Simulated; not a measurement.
# Charge state +2 of V_P in BP (F-43m), part 2 of 2

How does the lattice of BP (F-43m) respond to V_P at charge +2, and which states lie at the filling edge? The model is a cell of 64 host atoms with 1 P taken out.

Plane-wave PAW DFT, r2SCAN; relaxation and single points of a defect supercell at fixed charge in a uniform background.

So far: The starting structure; Relaxing the atoms, r2SCAN.

## 3. Single point on the relaxed structure

Level of this step: plane-wave PAW DFT, r2SCAN; single point of a charged defect supercell on the structure relaxed with r2SCAN; PAW set soft_1.

The relaxed structure is kept and the sampling changed to a 2×2×2 shifted mesh. This run also reports how far each state near the gap is spread, and the spin density at the nuclei.

The sampling is now a 2×2×2 shifted mesh.

Contents of qp2_M1.point/input.yaml:

```yaml
crystal:
  checkpoint: "../qp2_M1.relax.run"
  host: checkpoint
total_charge: 2
basis:
  ecutwfc: 500
  xc_grid: 2
hamiltonian:
  xc: r2scan
  pseudopotentials: { kind: paw, paw: { folder: soft_1 } }
kpoints:
  mp_grid: { grid: [2, 2, 2], shift: [0.5, 0.5, 0.5] }
magnetization:
  spin_polarized: true
  initial_magnetization: 1
  spin_locking: { lock_magnetization: hard }
scf:
  occupations: { method: fermi_dirac, width: 0.01 }
  max_iter: 60
output:
  forces: true
  eigenvalues: true
  charged_corrections:
    epsilon: 9.31
    static_epsilon: 9.42
    defect_position: [0.375, 0.375, 0.625]
  eigenstates: { localisation: true }
  populations: true
  efg: {}
checkpoint:
  read: "../qp2_M1.relax.run"
  write: "../qp2_M1.point.run"
  compress: false
  write_wavefunctions: false
  write_every: 100000
```

Run with:

```sh
$ dft run input.yaml --threads 4 --pin off --max-ram 7536MiB --backend cpu --events-out ev --progress --plain --runs-dir out
```

Numbers of over 12 decimals in the logs are rounded to 6 here.

The program printed:

```text
[...]
crystal.checkpoint: the structure is that of <dir>, a `relax` run, at its step 8: its result, under r2scan at a charge of 2 e; 63 atoms read, 0 with a starting moment; crystal.structure_sha256 for this input is
[...]
Crystal: 63 atoms, lattice volume = 746.819 Å³
Basis set: ecut = 500 eV, 18949 PW (Γ), exchange–correlation on 144×144×144 points (8 copies of the dense FFT grid, shifted against one another)
Bands: 188, of which v1, the nominal top of the filled ones, is band 125 counted from 1 (124 counted from 0)
Symmetry: 1 space group operations
[...]
k-points: 4 of 8 (time reversal used)
[...]
Stability of the state it starts from, as read at its close in the collinear treatment: not read, because the mixer in use, unlike msr1, does not test its closes by its own steps (another_mixer); its run was given moments
Starting moments: Σ|m| = 1 μB on 63 of 63 sites; this step starts from the density that it was given
[...]
SCF iter  12: F=-28587.304290 eV  HF=-28587.304290 eV  |F-HF|=3.74e-9  |Δ(HF+E_count)|=   1.92e-8  Δρ=5.06e-7 (↑5.05e-7 ↓5.06e-7)  dr2=7.53e-9  dr2_τ=3.31e-11  dr2_m=1.98e-10  M=1.000 μB ∫|m|=1.215 μB  ethr=8.29e-12  ⟨swp⟩=4.6  Hψ=4249  notcnv=0
SCF 1 converged in 12 iterations: F = -28587.304290 eV  dr2 = 7.53e-9
[...]
this state was not tested for a lower state beside it, because the mixer in use, unlike msr1, does not test its closes by its own steps (another_mixer; see scf.mixing.algorithm and scf.lower_state_search)
SCF converged after 12 iterations
Magnetization: 1.0000 μB (125.0000 up, 124.0000 down)
Absolute magnetization: 1.2166 μB (∫|ρ↑−ρ↓|, with the PAW one-centre terms)
[...]
Per-site moments (μB) at R_I (Å): [(-0.000372067, 0.809434), (0.00386361, 0.806541), (0.00385233, 0.806339), [... 60 left out ...]
Free energy (F): -28587.304290 eV
[...]
Internal energy: -28587.304290 eV  (E = F + TS)
E sigma→0 (E₀):  -28587.304290 eV
Fermi energy:    8.616952 (↑ 8.931562, ↓ 8.601984) eV
[...]
--- Forces (eV/Å), atoms counted from 1 ---
  atom   1  B      0.04809590     0.04656565    -0.04957897
  atom   2  B      0.06152748     0.06032911    -0.08867414
  [... 9 atoms left out ...]
  atom  12  B      0.15162406     0.14251732    -0.14623228
  [... 1 atom left out ...]
  atom  14  P     -0.03665648    -0.02896744     0.06124322
  atom  15  P     -0.05087847    -0.01479452     0.03397034
  [... 6 atoms left out ...]
  atom  22  P     -0.05248763    -0.03748727     0.02502550
  [... 3 atoms left out ...]
  atom  26  B      0.00240020     0.07050030    -0.08048470
  [... 1 atom left out ...]
  atom  28  P     -0.03855334    -0.05006315     0.02584582
  [... 1 atom left out ...]
  atom  30  P      0.01208971    -0.08009651     0.08539592
  [... 6 atoms left out ...]
  atom  37  P     -0.01612143    -0.04245288     0.04446675
  [... 3 atoms left out ...]
  atom  41  B      0.07863630     0.07371719    -0.00928215
  [... 14 atoms left out ...]
  atom  56  B      0.07312128     0.01568486    -0.07485269
  [... 7 atoms left out ...]
  max |Σ_I F_I| component: 2.47e-3 eV/Å
--- PAW observables at the nuclei: V_zz in 10²¹ V/m², potentials from the cell's mean, atoms counted from 1 ---
  [... 22 lines on atoms farther from the defect left out ...]
  atom  12  B  V_zz =    +3.326426   η = 0.0007   by run symmetry: allowed
            electrostatic potential = -324.754680 V   contact ρ = 486.245338 e/Å³   contact ρ_s (e/Å³): all electrons +0.148696, valence +0.213658
  [... 2 lines on atoms farther from the defect left out ...]
  atom  14  P  V_zz =    +1.283556   η = 0.4517   by run symmetry: allowed
[...]
atom  15  P  V_zz =    +1.295548   η = 0.4523   by run symmetry: allowed
[...]
atom  22  P  V_zz =    +1.289666   η = 0.4578   by run symmetry: allowed
[...]
atom  26  B  V_zz =    +3.133979   η = 0.0020   by run symmetry: allowed
[...]
atom  28  P  V_zz =    +1.292152   η = 0.4548   by run symmetry: allowed
[...]
atom  30  P  V_zz =    +1.278233   η = 0.5148   by run symmetry: allowed
[...]
atom  37  P  V_zz =    +1.299301   η = 0.4564   by run symmetry: allowed
[...]
atom  41  B  V_zz =    +3.137902   η = 0.0023   by run symmetry: allowed
[...]
atom  56  B  V_zz =    +3.143975   η = 0.0025   by run symmetry: allowed
[...]
--- Charged-cell corrections in eV (Makov–Payne, q = +2.000 e, ε = 9.310 of the electrons, 9.420 with the ions) ---
[...]
E_corr1          = +0.967383  (monopole, q²α_M/2εL)
  F Makov-Payne    = n/a  (the rows are of the electrons' constant alone; dft place-levels tells what screens the charge)
[...]
--- Band table (eV; the first three rows and the last of 8) ---
[...]
[... further k-points left out ...]
--- Löwdin populations: 63 sites ---
  site symbol       q [e]    m [muB]
     0      B      3.6053    -0.0007
     1      B      3.5927     0.0076
  [... 9 atoms left out ...]
    11      B      3.3654     0.1822
  [... 1 atom left out ...]
    13      P      4.2693    -0.0114
    14      P      4.2693    -0.0113
  [... 6 atoms left out ...]
    21      P      4.2695    -0.0112
  [... 3 atoms left out ...]
    25      B      3.3824     0.2430
  [... 1 atom left out ...]
    27      P      4.2694    -0.0114
  [... 1 atom left out ...]
    29      P      4.2658    -0.0111
  [... 6 atoms left out ...]
    36      P      4.2694    -0.0112
  [... 3 atoms left out ...]
    40      B      3.3820     0.2419
  [... 14 atoms left out ...]
    55      B      3.3815     0.2402
  [... 7 atoms left out ...]
  spilling = 0.008429 (of n_electrons = 249.000000)
```

Run time: 3.2 min. Hardware: 4 threads of Arm Neoverse V1, shared host; peak memory 4 GiB.

The column dr2 measures how far the density is from self-consistency, as an energy; F and HF (Harris–Foulkes) agree once it is small.

Under r2SCAN at a 2×2×2 shifted mesh the largest force component on this structure is 0.15 eV/Å, so it isn't at rest in these settings.

States next to the filling edge at the first k-point, on the run's own zero (eigenstates.tsv). The participation number counts the atoms that a state is spread over, of 63; bands count from 0.

| spin | band | energy (eV) | occupation | participation | largest share on | share |
| --- | --- | --- | --- | --- | --- | --- |
| down | 118 | 7.329 | 1.00 | 50.5 | B59 | 0.03 |
| down | 119 | 7.549 | 1.00 | 43.8 | P55 | 0.06 |
| down | 120 | 7.549 | 1.00 | 43.8 | P55 | 0.06 |
| down | 121 | 7.692 | 1.00 | 53.3 | B32 | 0.03 |
| down | 122 | 8.269 | 1.00 | 58.3 | B48 | 0.03 |
| down | 123 | 8.270 | 1.00 | 58.3 | B2 | 0.03 |
| down | 124 | 8.894 | 0.00 | 12.9 | B26 | 0.15 |
| down | 125 | 10.024 | 0.00 | 5.7 | B12 | 0.40 |
| down | 126 | 10.586 | 0.00 | 8.4 | B56 | 0.30 |
| down | 127 | 10.588 | 0.00 | 8.3 | B26 | 0.28 |
| down | 128 | 10.955 | 0.00 | 60.5 | P38 | 0.02 |
| up | 119 | 7.529 | 1.00 | 43.0 | P55 | 0.06 |
| up | 120 | 7.529 | 1.00 | 43.0 | P55 | 0.06 |
| up | 121 | 7.687 | 1.00 | 53.3 | B32 | 0.03 |
| up | 122 | 8.234 | 1.00 | 57.3 | B48 | 0.03 |
| up | 123 | 8.235 | 1.00 | 57.2 | B57 | 0.03 |
| up | 124 | 8.311 | 1.00 | 13.5 | B26 | 0.15 |
| up | 125 | 9.619 | 0.00 | 4.9 | B12 | 0.43 |
| up | 126 | 10.047 | 0.00 | 7.6 | B26 | 0.30 |
| up | 127 | 10.050 | 0.00 | 7.6 | B56 | 0.31 |
| up | 128 | 10.943 | 0.00 | 60.0 | P38 | 0.02 |
| up | 129 | 10.943 | 0.00 | 60.0 | P21 | 0.02 |

Under r2SCAN at the first k-point of a 2×2×2 shifted mesh, the highest filled state is spin up, spread over 14 of 63 atoms, and the lowest empty one, 0.58 eV above it, is spin down, spread over 13 of 63 atoms.

Löwdin populations of the atoms near the centre, and their excess over far atoms of the same element, which can also hold differences between inequivalent host sites (the log counts sites from 0):

| atom | distance from the centre (Å) | electrons | excess |
| --- | --- | --- | --- |
| B26 | 2.23 | 3.382 | -0.214 |
| B56 | 2.24 | 3.381 | -0.215 |
| B41 | 2.24 | 3.382 | -0.214 |
| B12 | 2.31 | 3.365 | -0.231 |
| P28 | 3.20 | 4.269 | -0.007 |
| P22 | 3.20 | 4.269 | -0.007 |
| P14 | 3.21 | 4.269 | -0.007 |
| P37 | 3.21 | 4.269 | -0.007 |

The largest moments in the atoms' spheres: B26 0.08, B41 0.08, B56 0.08, B12 0.06, P63 0.01, P39 0.01 μB.

Isotropic hyperfine couplings from the contact spin densities (Fermi contact term with core polarisation, no dipolar part), the largest:

| atom | isotope | distance from the centre (Å) | contact spin density (e/Å³) | A (MHz) |
| --- | --- | --- | --- | --- |
| P63 | 31P | 6.41 | 0.161 | 43.1 |
| P39 | 31P | 6.41 | 0.161 | 43.1 |
| P23 | 31P | 6.41 | 0.161 | 43.1 |
| B26 | 11B | 2.23 | 0.182 | 38.7 |
| B41 | 11B | 2.24 | 0.181 | 38.6 |
| B56 | 11B | 2.24 | 0.180 | 38.3 |
| B12 | 11B | 2.31 | 0.149 | 31.6 |
| P28 | 31P | 3.20 | -0.0547 | -14.7 |
| P14 | 31P | 3.21 | -0.0547 | -14.7 |
| P30 | 31P | 3.21 | -0.0546 | -14.7 |

From the caveats of place-levels on the r2SCAN run of this state at a 2×2×2 shifted mesh, each cut to its opening words:

- charge +2 (1 μB): it parts from the run at its places by a charge that spreads by about 1.8 Å along one vector (1.6 Å or more is wide), by its potential at epsilon 9.31, taken [...]
- charge +2 (1 μB): a band-filling correction moves a carrier to the host's band edge, which changes its energy by -0.604 eV
- charge +2 (1 μB): flagged: stability check not made

## 4. Outcome

| Item | Value |
| --- | --- |
| charge | +2 |
| total moment | 1.00 μB, locked in the input |
| energy gained in the first finished relaxation of this state as set up | 2.63 eV, from the randomly displaced start |
| largest displacement from the ideal sites | 0.34 Å |
| atoms nearest to the centre | B 2.23, B 2.24, B 2.24, B 2.31, P 3.20, P 3.20, P 3.21, P 3.21, P 3.21, P 3.21, P 3.21, P 3.21, P 3.21, P 3.22 Å |
| highest filled state at the first k-point | spin up, spread over 14 of 63 atoms |
| lowest empty state at the first k-point | 0.58 eV above it, spin down, spread over 13 of 63 atoms |

What this shows: At charge +2 the cell relaxes by 2.63 eV from its start (a figure that depends in part on that start) in its first finished relaxation; after the last one (r2SCAN) atoms stand up to 0.34 Å from the ideal sites; at the first k-point the highest filled state is spread over 14 of 63 atoms and the lowest empty one lies 0.58 eV above it. place-levels (r2SCAN) holds charge +2 at 1 μB, and puts (+3/+2) at -0.09 eV (with band filling) (no change of the lowest state) and (+2/+1) at -0.25 eV (with band filling) (no change of the lowest state) above the valence top, with a gap of 1.37 eV. The energy fell by 2.630 eV from the randomly displaced start; against the sites as typed, B12 ends farthest off, by 0.34 Å, once the mean shift is taken out. Against a neutral run at the same places, place-levels reads the difference in charge as wide (1.81 Å where it is widest against the cell, wide from 1.57 Å); the carrier so read can be that of either run. Under r2SCAN at a 2×2×2 shifted mesh, the place-levels run that reads this state adds a band-filling term of -0.60 eV, which it does where it finds carriers beyond a band edge of the host. Under r2SCAN the spin or a carrier reads as spread out; as far as it is, those hyperfine couplings shrink as the cell grows and aren't those of a centre alone. Limits: r2SCAN makes the gap too small and tends to spread out bound carriers; force components of up to 0.15 eV/Å remain in a run at the final settings.

[Logs are printed without paths, hosts, clocks, repeated set-up lines and the standing remarks that a program may print on its own settings, such as how far it seeks lower states.]

[Hosts, paths, dates, database ids (printed as entryN), source tags and the programs' standing remarks are cut or masked in the printed files.]

[A defect's name tells the site on which it was built; relaxed atoms can leave that site.]

[For some hosts the program warned that the k-mesh of the response run may be too coarse for force constants and the static dielectric constant; such warnings are not shown here.]
